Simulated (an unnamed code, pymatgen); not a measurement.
## BiClO: relaxed cells against the measured structure

The experiment: a structure determination of BiClO (doi:10.1021/cg4014366, 2014; from the Crystallography Open Database) gives coordinates of symmetry P4/nmm and, in the standard setting, a = 3.8855 Å, c = 7.3489 Å, at 293 K. Of 2 other database entries left by a screen for date, conditions and known doubts (one for each paper, copies merged, outliers from papers on other subjects dropped), 2 agree within 0.3 % on the edges; their volumes differ by +0.1 to +0.6 %. The calculations give a static lattice, without the thermal and zero-point expansion that the measured cell holds, so a cell somewhat smaller than measured can be the better one. How near does each level of theory come, and at what cost?

Program: the unnamed code. Level of theory: plane-wave DFT, scalar-relativistic, without spin-orbit coupling; levels PBEsol, LDA, r2SCAN, r2SCAN+rVV10 and PBEsol-D3(BJ), program as each step says. Results are calculated unless marked as measured.

## (1) Starting point

Symmetry: P4/nmm, No. 129, tetragonal system. The conventional cell has a = 3.886 Å, b = 3.886 Å, c = 7.349 Å, α = 90.00°, β = 90.00°, γ = 90.00°. Nearest to Bi lie 4 O at 2.31 Å and 4 Cl at 3.06 Å. Cl has 4 Bi at 3.06 Å nearest. Nearest to O lie 4 Bi at 2.31 Å. Farther neighbours and most contacts between anions are not listed.

## (2) PBEsol, the base run

PBEsol is the base level; it sets the cell against which the other runs are read. The cutoff is 420 eV.

The input, input.yaml:

```yaml
crystal:
  lattice:
    - [3.88551, 0.0, 0.0]
    - [0.0, 3.88551, 0.0]
    - [0.0, 0.0, 7.3489]
  atoms:
    - { symbol: Bi, position: [0.5, 0.0, 0.32904] }
    - { symbol: Bi, position: [0.0, 0.5, 0.67096] }
    - { symbol: Cl, position: [0.0, 0.5, 0.1472] }
    - { symbol: Cl, position: [0.5, 0.0, 0.8528] }
    - { symbol: O, position: [0.0, 0.0, 0.5] }
    - { symbol: O, position: [0.5, 0.5, 0.5] }
kpoints:
  mp_grid: { grid: [7, 7, 4] }
scf:
  occupations: { method: fermi_dirac, width: 0.05 }
hamiltonian:
  xc: pbesol
  pseudopotentials: { kind: paw, paw: { folder: soft_1 }, xc_functional: pbe }
relax:
  f_tol: 0.01
  max_steps: 60
  cell: { stress_tol: 0.02 }
output:
  forces: true
  stress: true
  write_density: true
  write_potential: true
  elf: true
  volumetric_format: npy
```

On the command line:

```
dft run input.yaml --threads 4 --pin off --max-ram 10240MiB --backend cpu --events-out ev --progress --plain --runs-dir out
```

Numbers of over 12 decimals in the logs are rounded to 6 here.

Output:

```text
Engine: dft, aarch64-unknown-linux-gnu
Pseudopotentials: kind: paw
Pseudopotential: Bi, paw, valence charge 15, recommended cutoff 420 eV (normal), soft_1/Bi.paw
Pseudopotential: Cl, paw, valence charge 7, recommended cutoff 420 eV (normal), soft_1/Cl.paw
Pseudopotential: O, paw, valence charge 6, recommended cutoff 420 eV (normal), soft_1/O.paw
Functional definition: PBEsol
  exchange = pbesol_x
  correlation = pbesol_c
Crystal: 6 atoms, lattice volume = 110.948 Å³
Basis set: ecut = 420 eV, 2177 PW (Γ), exchange–correlation on 54×54×100 points (8 copies of the dense FFT grid, shifted against one another)
Bands: 34, of which v1, the nominal top of the filled ones, is band 28 counted from 1 (27 counted from 0)
Symmetry: 16 space group operations
Space group: P4/nmm (ITA 129), of the structure as read, at distance tolerance 4.8e-5 Å
k-points: 30 of 196
Non-local potential: Bi, projectors of the file, l = 0: 2, l = 1: 2, l = 2: 2, l = 3: 1
Non-local potential: Cl, projectors of the file, l = 0: 2, l = 1: 2, l = 2: 1
Non-local potential: O, projectors of the file, l = 0: 2, l = 1: 2, l = 2: 1
PAW form: soft (Blöchl's): semilocal exchange-correlation on the pseudo side does not see the compensation charge
PAW frozen core: Bi, regenerated for the run's functional, and the local potential with it (the file was generated under x = pbe(κ = 0.804, μ = 0.219515), c = pbe(β = 0.066725))
PAW frozen core: Cl, regenerated for the run's functional, and the local potential with it (the file was generated under x = pbe(κ = 0.804, μ = 0.219515), c = pbe(β = 0.066725))
PAW frozen core: O, regenerated for the run's functional, and the local potential with it (the file was generated under x = pbe(κ = 0.804, μ = 0.219515), c = pbe(β = 0.066725))
PAW one-centre angular grid: Bi, 590 points (default); XC on 64 Gauss nodes
PAW one-centre angular grid: Cl, 110 points (default); XC on 64 Gauss nodes
PAW one-centre angular grid: O, 110 points (default); XC on 64 Gauss nodes
Initial density: superposition of atomic densities (chi_scale 0.1, normalization cell, long waves kept (reshape's long-wave potential 0.06 eV rms))
Initial wavefunctions: pseudopotential atomic-orbital guess
Functional: x = pbesol(κ = 0.804, μ = 0.123457), c = pbesol(β = 0.046)
SCF iter   1: F=—  HF=-27735.262115 eV  |F-HF|=—  |Δ(HF+E_count)|=         —  Δρ=3.68e-2  dr2=1.45e0  ethr=3.10e-3  ⟨swp⟩=7.1  Hψ=4715  notcnv=0
preconditioner: auto → Resta (q_TF=auto, 2.434 Å⁻¹)  ε∞=3.4  [insulator: Δε(μ)=2.335 eV  Ē_g=16.923 eV  σ=0.050 eV  W_gap=1.00  n_scr=28 (ndim 8)  ℏωp=26.4 eV  f_vac=0.004  D(μ)=0.00/eV (n_scr^D=0)  ε∞_Penn≈3.4]
SCF iter   2: F=—  HF=-27735.017579 eV  |F-HF|=—  |Δ(HF+E_count)|=   2.45e-1  Δρ=1.92e-2  dr2=4.05e-1  ethr=2.59e-3  ⟨swp⟩=3.0  Hψ=1994  notcnv=0  defer=54
SCF iter   3: F=—  HF=-27734.991969 eV  |F-HF|=—  |Δ(HF+E_count)|=   2.56e-2  Δρ=3.42e-3  dr2=1.30e-2  ethr=7.22e-4  ⟨swp⟩=3.9  Hψ=1986  notcnv=0  defer=54
SCF iter   4: F=—  HF=-27734.992181 eV  |F-HF|=—  |Δ(HF+E_count)|=   2.12e-4  Δρ=4.57e-4  dr2=1.93e-4  ethr=2.32e-5  ⟨swp⟩=2.0  Hψ=1724  notcnv=0  defer=54
SCF iter   5: F=—  HF=-27734.992303 eV  |F-HF|=—  |Δ(HF+E_count)|=   1.22e-4  Δρ=1.07e-4  dr2=1.21e-5  ethr=3.44e-7  ⟨swp⟩=2.1  Hψ=1424  notcnv=0  defer=54
SCF iter   6: F=—  HF=-27734.992259 eV  |F-HF|=—  |Δ(HF+E_count)|=   4.38e-5  Δρ=1.83e-5  dr2=3.58e-7  ethr=2.17e-8  ⟨swp⟩=2.0  Hψ=1346  notcnv=0  defer=54
SCF iter   7: F=-27734.992260 eV  HF=-27734.992260 eV  |F-HF|=1.85e-8  |Δ(HF+E_count)|=   3.32e-7  Δρ=5.65e-6  dr2=3.96e-8  ethr=1.79e-10  ⟨swp⟩=9.0  Hψ=6818  notcnv=0
SCF 1 converged in 7 iterations: F = -27734.992260 eV  dr2 = 3.96e-8
  greatest PAW one-centre occupation: 0.991 electrons in one spin orbital (limit 2), on the Bi atom at site 1 (counted from 0), in its partial waves of l = 2
relax step   1: F+E_penalty+E_count = -27734.99225960 eV  Δ(F+E_penalty+E_count) = +0.000e0 eV  max|allowed force component| = 9.034e-2 eV/Å  Δτ_max = 0.0000 Å  P = -0.215 GPa  Ω = 110.948 Å³  (7 SCF iters, dr2 threshold 1.00e-7 eV, accepted)
[...]
relax step   2: F+E_penalty+E_count = -27734.99257854 eV  Δ(F+E_penalty+E_count) = -3.189e-4 eV  max|allowed force component| = 1.483e-1 eV/Å  Δτ_max = 0.0207 Å  P = +0.176 GPa  Ω = 110.232 Å³  energy of the carried Pulay correction = +6.254e-4 eV  (6 SCF iters, dr2 threshold 5.10e-7 eV, rejected (line search))
[...]
relax step   3: F+E_penalty+E_count = -27734.99412896 eV  Δ(F+E_penalty+E_count) = -1.869e-3 eV  max|allowed force component| = 1.744e-2 eV/Å  Δτ_max = 0.0101 Å  P = -0.042 GPa  Ω = 110.686 Å³  energy of the carried Pulay correction = +2.280e-4 eV  (8 SCF iters, accepted)
[...]
relax step   4: F+E_penalty+E_count = -27734.99422869 eV  Δ(F+E_penalty+E_count) = -9.972e-5 eV  max|allowed force component| = 6.295e-3 eV/Å  Δτ_max = 0.0039 Å  P = +0.005 GPa  Ω = 110.686 Å³  energy of the carried Pulay correction = +2.284e-4 eV  (6 SCF iters, accepted)
[...]
relax step   5: F+E_penalty+E_count = -27734.99419977 eV  Δ(F+E_penalty+E_count) = +2.892e-5 eV  max|allowed force component| = 4.201e-3 eV/Å  Δτ_max = 0.0010 Å  P = -0.007 GPa  Ω = 110.762 Å³  energy of the carried Pulay correction = +1.621e-4 eV  (6 SCF iters, accepted)
[...]
relax step   6: F+E_penalty+E_count = -27734.99414171 eV  Δ(F+E_penalty+E_count) = +5.806e-5 eV  max|allowed force component| = 2.442e-4 eV/Å  Δτ_max = 0.0029 Å  P = +0.000 GPa  Ω = 110.858 Å³  energy of the carried Pulay correction = +7.789e-5 eV  (7 SCF iters, accepted)
[...]
relax step   7: F+E_penalty+E_count = -27734.99409392 eV  Δ(F+E_penalty+E_count) = +4.779e-5 eV  max|allowed force component| = 1.769e-4 eV/Å  Δτ_max = 0.0000 Å  P = -0.001 GPa  Ω = 110.858 Å³  stress off target by 8.70e-3 GPa  SCF on the basis re-selected at this cell (its energy is not comparable with the rows above)  (10 SCF iters)
basis re-selected at this cell: Δ(F+E_penalty+E_count) = +4.779e-5 eV, ΔP = -0.001 GPa vs the last step (what re-selecting the basis moved, of the pressure what is left beyond the Pulay correction that the steps carried, after the strain that the cell walked since its last selection, with what the two solves' SCF thresholds leave and, on support functions, any second-order correction that the steps lacked; it is no m [...]
SCF converged after 10 iterations
Free energy (F): -27734.994094 eV
Harris-Foulkes:  -27734.994094 eV  (|F-HF|=1.46e-11)
Internal energy: -27734.994094 eV  (E = F + TS)
E sigma→0 (E₀):  -27734.994094 eV
Fermi energy:    9.164285 eV
--- Per-component energies (eV) ---
  E_band       = -199.416948
  E_kinetic    = 1144.045276
  E_local      = -4321.180807  (includes V_loc(G=0)·N_el)
  E_nonlocal   = 992.338981
  E_hartree    = 1668.985185
  E_xc         = -658.856245
  E_vxc        = -679.853723  (∫ρ·V_xc dr)
  E_paw        = -22608.822446  (= ΣΔE_a)
  E_vpaw       = -672.739168  (= ΣTr[D̂ρ^β])
  E_aug_tail   = 0.002122  (compensation charges beyond the density's cutoff)
  E_ewald      = -3951.913189
  E_core_change = 0.407029  (= ΣΔE_core)
  E_smearing   = -0.000000  (= −TS)
  E_closure    = 0.000000  (closes the sum)
  Σ components = -27734.994094   (vs F -27734.994094, Δ=0.00e0)
--- Forces (eV/Å), atoms counted from 1 ---
  atom   1  Bi     0.00000000     0.00000000    -0.00017692
  atom   2  Bi     0.00000000     0.00000000     0.00017692
  atom   3  Cl     0.00000000     0.00000000     0.00005848
  atom   4  Cl     0.00000000     0.00000000    -0.00005848
  atom   5  O      0.00000000     0.00000000     0.00000000
  atom   6  O      0.00000000     0.00000000    -0.00000000
  max |Σ_I F_I| component: 0.00e0 eV/Å
--- Stress (GPa, compression-positive) ---
       -0.005619       0.000000       0.000000
        0.000000      -0.005619       0.000000
        0.000000       0.000000       0.008705
  P = ⅓ Tr σ = -0.0008 GPa (-0.008 kbar)
--- Band table (eV; the first three rows and the last of 30) ---
  k-point 0: bands = [... 24 lower, 6.7372, 6.7372, 6.8600, 7.0329, 10.8854, 11.5679, 13.1642, 13.1642, ... 2 higher]
  k-point 1: bands = [... 24 lower, 6.8616, 6.8616, 7.1000, 7.2714, 10.6186, 11.1877, 13.1680, 13.1680, ... 2 higher]
  k-point 2: bands = [... 24 lower, 6.9837, 6.9837, 7.4251, 7.4419, 10.3660, 10.7822, 13.1725, 13.1725, ... 2 higher]
  k-point 29: bands = [... 24 lower, 6.5541, 6.6645, 7.0500, 7.1794, 11.9796, 12.4631, 13.7061, 14.0098, ... 2 higher]
--- Relaxed structure (6 steps of the walk, 5 accepted, 1 SCFs on fresh bases) ---
  F+E_penalty+E_count = -27734.99409392 eV   max|allowed force component| = 1.769e-4 eV/Å   (the final SCF, on the basis selected at the relaxed cell)
  cell:  # Å, volume = 110.8583 Å³
    - [3.879409, 0, 0.0]
    - [0, 3.879409, 0.0]
    - [0.0, 0.0, 7.366089]
  atoms:
    - { symbol: Bi, position: [0.500000, 0, 0.328773] }
    - { symbol: Bi, position: [0, 0.500000, 0.671227] }
    - { symbol: Cl, position: [0, 0.500000, 0.149618] }
    - { symbol: Cl, position: [0.500000, 0, 0.850382] }
    - { symbol: O, position: [0, 0, 0.500000] }
    - { symbol: O, position: [0.500000, 0.500000, 0.500000] }
```

Elapsed: 13 s, on 4 threads of Arm Neoverse V1, shared host; peak memory 0.47 GiB.

The PAW files were generated with PBE; the program regenerates their frozen core and local potential for this functional.

Relaxation path:

| step | energy less that of the first step (eV) | largest force component (eV/Å) | pressure (GPa) | volume (Å³) |
| --- | --- | --- | --- | --- |
| 1 | 0.0000 | 0.0903 | -0.22 | 110.95 |
| 2 | -0.0003 | 0.1483 | 0.18 | 110.23 |
| 3 | -0.0019 | 0.0174 | -0.04 | 110.69 |
| 4 | -0.0020 | 0.0063 | 0.00 | 110.69 |
| 5 | -0.0019 | 0.0042 | -0.01 | 110.76 |
| 6 | -0.0019 | 0.0002 | 0.00 | 110.86 |
| 7* | -0.0018 | 0.0002 | 0.00 | 110.86 |

Relaxation steps marked * repeat the geometry before them on a plane-wave basis chosen anew for their cell, so energy and pressure can jump there. Relaxation step 2 was tried and not accepted.

The run keeps the 16 symmetry operations that it works with, so distortions that break them were not tested.

| conventional cell, symmetrised | before | after | change |
| --- | --- | --- | --- |
| a (Å) | 3.886 | 3.879 | -0.2 % |
| b (Å) | 3.886 | 3.879 | -0.2 % |
| c (Å) | 7.349 | 7.366 | +0.2 % |
| volume (Å³/atom) | 18.49 | 18.48 | -0.1 % |

The atoms that moved most (Å, as changes of fractional coordinates times the final cell):

| atom | dx | dy | dz | length |
| --- | --- | --- | --- | --- |
| Cl4 | 0.000 | 0.000 | -0.018 | 0.018 |
| Cl3 | 0.000 | 0.000 | 0.018 | 0.018 |

The relaxed structure:

```
Bi Cl O
1.0
     3.87941    0.00000    0.00000
     0.00000    3.87941    0.00000
     0.00000    0.00000    7.36609
Bi Cl O
2 2 2
Direct
  0.50000 0.00000 0.32877
  0.00000 0.50000 0.67123
  0.00000 0.50000 0.14962
  0.50000 0.00000 0.85038
  0.00000 0.00000 0.50000
  0.50000 0.50000 0.50000
```

Conventional cell: a = 3.8794 Å (-0.16 %), c = 7.3661 Å (+0.23 %); volume 18.476 Å³ an atom.

PBEsol: volume error -0.1 %.

ELF in the ac plane at fractional y = 0.000, with atoms of Bi and Cl and O within 0.2 Å of it. It is the smooth field of the valence electrons, not physical close to the nuclei.

Ten even steps from '0' (0.01) to '9' (0.89), each cell a mean:
```
00258999997410
00479999999620
01589864799840
01589842599840
01489976899730
00268999998510
00025889874100
11001355531001
55210011100135
88631000001478
78862000013788
47873111114886
68862233323797
88732343432489
76323322233246
22234213134212
00244211135310
00145432355310
00135555554200
00013555543100
00001222210000
00000000000000
00001233310000
00014788763100
```
Columns run along a (3.9 Å), rows up along c (7.4 Å). Atoms in or near the plane, at fractional coordinates: Bi at (0.50, 0.33), Cl at (0.50, 0.85), O at (0.00, 0.50).

Valence density in the ac plane at fractional y = 0.000, with atoms of Bi and Cl and O within 0.2 Å of it. It is the smooth field of the valence electrons, not physical close to the nuclei.

Values in e/Å³, 24 rows by 14 columns, each cell a mean:
```
0.0 0.0 0.1 0.1 0.3 0.6 0.9 1.0 0.8 0.5 0.2 0.1 0.0 0.0
0.0 0.0 0.1 0.3 0.6 1.2 1.6 1.6 1.5 1.0 0.5 0.2 0.1 0.0
0.0 0.1 0.1 0.4 1.0 1.6 1.4 1.1 1.5 1.5 0.8 0.3 0.1 0.0
0.0 0.1 0.2 0.4 1.1 1.6 1.2 0.7 1.4 1.5 0.8 0.3 0.1 0.1
0.0 0.1 0.2 0.4 0.8 1.5 1.6 1.5 1.6 1.3 0.7 0.3 0.1 0.1
0.1 0.1 0.1 0.2 0.5 0.9 1.3 1.4 1.2 0.8 0.4 0.2 0.1 0.1
0.1 0.1 0.1 0.1 0.2 0.4 0.5 0.6 0.5 0.3 0.2 0.1 0.1 0.1
0.1 0.1 0.1 0.1 0.1 0.1 0.2 0.2 0.2 0.1 0.1 0.1 0.1 0.1
0.4 0.3 0.2 0.1 0.1 0.1 0.1 0.1 0.1 0.1 0.1 0.1 0.2 0.3
1.5 1.1 0.5 0.2 0.1 0.1 0.1 0.0 0.1 0.1 0.1 0.3 0.7 1.3
4.6 3.1 1.2 0.4 0.2 0.1 0.1 0.1 0.1 0.1 0.2 0.6 1.7 3.6
7.9 5.4 2.0 0.6 0.3 0.2 0.2 0.2 0.2 0.2 0.3 0.9 2.9 6.2
6.3 4.4 1.7 0.6 0.4 0.4 0.5 0.6 0.5 0.4 0.4 0.8 2.4 5.0
2.2 1.6 0.8 0.5 0.6 1.4 2.3 2.7 2.1 1.1 0.6 0.6 1.0 1.8
0.6 0.5 0.4 0.5 1.2 3.1 5.0 5.7 4.6 2.4 0.9 0.4 0.4 0.6
0.2 0.2 0.2 0.5 1.8 4.6 7.0 8.1 6.5 3.6 1.3 0.4 0.2 0.2
0.1 0.1 0.2 0.5 1.7 4.1 6.3 7.2 5.9 3.2 1.2 0.4 0.1 0.1
0.1 0.1 0.1 0.3 0.9 2.4 3.8 4.3 3.5 1.9 0.7 0.3 0.1 0.1
0.0 0.1 0.1 0.2 0.4 0.9 1.4 1.6 1.3 0.7 0.3 0.2 0.1 0.1
0.0 0.0 0.1 0.1 0.2 0.3 0.4 0.4 0.4 0.2 0.1 0.1 0.1 0.0
0.0 0.0 0.0 0.1 0.1 0.1 0.1 0.1 0.1 0.1 0.1 0.0 0.0 0.0
0.0 0.0 0.0 0.0 0.0 0.1 0.1 0.1 0.1 0.1 0.0 0.0 0.0 0.0
0.0 0.0 0.0 0.0 0.1 0.1 0.1 0.1 0.1 0.1 0.1 0.0 0.0 0.0
0.0 0.0 0.0 0.1 0.1 0.2 0.3 0.3 0.3 0.2 0.1 0.1 0.0 0.0
```
Columns run along a (3.9 Å), rows up along c (7.4 Å). Atoms in or near the plane, at fractional coordinates: Bi at (0.50, 0.33), Cl at (0.50, 0.85), O at (0.00, 0.50).

## (3) LDA

LDA binds too strongly as a rule, so it should give a small cell.

Changes to input.yaml since step 2:

```diff
@@ -17,3 +17,3 @@
 hamiltonian:
-  xc: pbesol
+  xc: lda
   pseudopotentials: { kind: paw, paw: { folder: soft_1 }, xc_functional: pbe }
@@ -26,5 +26 @@
   stress: true
-  write_density: true
-  write_potential: true
-  elf: true
-  volumetric_format: npy
```

Output:

```text
[...]
Crystal: 6 atoms, lattice volume = 110.948 Å³
Basis set: ecut = 420 eV, 2177 PW (Γ)
Bands: 34, of which v1, the nominal top of the filled ones, is band 28 counted from 1 (27 counted from 0)
Symmetry: 16 space group operations
[...]
k-points: 30 of 196
[...]
cell:  # Å, volume = 106.2853 Å³
    - [3.850547, 0, 0.0]
    - [0, 3.850547, 0.0]
    - [0.0, 0.0, 7.168502]
  atoms:
    - { symbol: Bi, position: [0.5, 0, 0.325371] }
    - { symbol: Bi, position: [0, 0.5, 0.674629] }
    - { symbol: Cl, position: [0, 0.5, 0.144823] }
    - { symbol: Cl, position: [0.5, 0, 0.855177] }
    - { symbol: O, position: [0, 0, 0.5] }
    - { symbol: O, position: [0.5, 0.5, 0.5] }
[key lines of the parts left out:]
SCF converged after 9 iterations
Free energy (F): -27377.191053 eV
Fermi energy:    9.640511 eV
P = ⅓ Tr σ = -0.0034 GPa (-0.034 kbar)
```

Run time: 14 s. Hardware: 4 threads; peak memory 0.45 GiB; 51 s of CPU time.

Conventional cell: a = 3.8506 Å (-0.90 %), c = 7.1685 Å (-2.45 %); volume 17.714 Å³ an atom.

LDA: volume error -4.2 %, against -0.1 % for PBEsol; the edges move by 2.68 % at most.

## (4) r2SCAN

One rung up, r2SCAN tells covalent, metallic and weak bonds apart. The cutoff is 500 eV.

Changes to input.yaml since step 3:

```diff
@@ -17,4 +17,4 @@
 hamiltonian:
-  xc: lda
-  pseudopotentials: { kind: paw, paw: { folder: soft_1 }, xc_functional: pbe }
+  xc: r2scan
+  pseudopotentials: { kind: paw, paw: { folder: soft_1 } }
 relax:
```

Output:

```text
[...]
Crystal: 6 atoms, lattice volume = 110.948 Å³
Basis set: ecut = 500 eV, 2787 PW (Γ), exchange–correlation on 120×120×216 points (64 copies of the dense FFT grid, shifted against one another)
Bands: 34, of which v1, the nominal top of the filled ones, is band 28 counted from 1 (27 counted from 0)
Symmetry: 16 space group operations
[...]
k-points: 30 of 196
[...]
cell:  # Å, volume = 114.9495 Å³
    - [3.894333, 0, 0.0]
    - [0, 3.894333, 0.0]
    - [0.0, 0.0, 7.579509]
  atoms:
    - { symbol: Bi, position: [0.5, 0, 0.334267] }
    - { symbol: Bi, position: [0, 0.5, 0.665733] }
    - { symbol: Cl, position: [0, 0.5, 0.155323] }
    - { symbol: Cl, position: [0.5, 0, 0.844677] }
    - { symbol: O, position: [0, 0, 0.500000] }
    - { symbol: O, position: [0.5, 0.5, 0.500000] }
[key lines of the parts left out:]
SCF converged after 7 iterations
Free energy (F): -28134.156571 eV
Fermi energy:    8.677734 eV
P = ⅓ Tr σ = -0.0057 GPa (-0.057 kbar)
```

The job ended after 26 s (4 threads; peak memory 0.7 GiB; 1.7 min of CPU time).

The PAW files were generated with PBE; the program regenerates their frozen core for this functional.

Conventional cell: a = 3.8943 Å (+0.23 %), c = 7.5795 Å (+3.14 %); volume 19.158 Å³ an atom.

r2SCAN: volume error +3.6 %, against -0.1 % for PBEsol; the edges move by 2.90 % at most.

(Part 1 of 2 ends here.)

[Logs are printed without paths, hosts, clocks, repeated set-up lines and the standing remarks that a program may print on its own settings, such as how far it seeks lower states.]

[Hosts, paths, dates, database ids (printed as entryN), source tags and the programs' standing remarks are cut or masked in the printed files.]

[Quantum ESPRESSO's closing line is left out.]
